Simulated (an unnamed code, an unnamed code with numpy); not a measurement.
Records of electronic-structure calculations.

### Carriers in Ta2O5

The structure is monoclinic, space group C2/m (No. 12). Conventional cell: a = 8.564 Å, b = 6.699 Å, c = 5.830 Å, α = 90.00°, β = 131.38°, γ = 90.00°. Ta has 5 O at 1.85 to 2.07 Å nearest. O has 2 Ta at 1.91 Å nearest. Nearest to O lie 2 Ta at 1.90 Å. Nearest to O lie 2 Ta at 1.85 to 2.07 Å. Farther neighbours and most contacts between anions are not listed.

```yaml
method: DFT PBEsol, scalar-relativistic, plane waves, PAW; PAW set soft_1
program: the unnamed code and the unnamed code with numpy post-processing
settings_of_one_run: cutoff 600 eV, 4×4×4 k-mesh, fixed occupations, PAW set soft 1
cost: 5 runs, 1.7 min in all on 4 threads of Arm Neoverse V1, shared host (the runs of this entry)
notes: At 300 K and 1e18 cm⁻³ the holes give a Lorenz number of 2.46e-8 V²/K², against 1.86e-8 for one parabolic band: non-parabolic or further bands raise it, and so does an edge that the interpolation resolves poorly, so the value is rough. Semilocal functionals usually give gaps that are too small, and light masses that are too light along with them. Spin–orbit coupling is left out, which can shift and split bands of the heavier elements.
gap: 3.237 eV, indirect
valence_band_maximum: Γ
conduction_band_minimum: M2
electron_masses_m: 0.527, 0.682, 1.34
hole_masses_m: 0.794, 1.6, 2.01
seebeck_coefficient_at_300_k_n_type_1e19_cm_minus3_x_y_z: -266, -267, -270 µV/K
seebeck_coefficient_at_300_k_p_type_1e19_cm_minus3_x_y_z: 389, 352, 370 µV/K
```

Ta2O5 has an indirect gap of 3.24 eV at this level, from Γ to M2, with conductivity masses of 0.73 mₑ (from the curvature) for electrons and 1.3 mₑ for holes. The conduction valley is anisotropic: its heaviest mass is 2.5 times its lightest.

[Launcher and loader lines and one remark on files are left out of these logs.]

[Logs are printed without paths, hosts, clocks, repeated set-up lines and the standing remarks that a program may print on its own settings, such as how far it seeks lower states.]

[Hosts, paths, dates, database ids (printed as entryN), source tags and the programs' standing remarks are cut or masked in the printed files.]
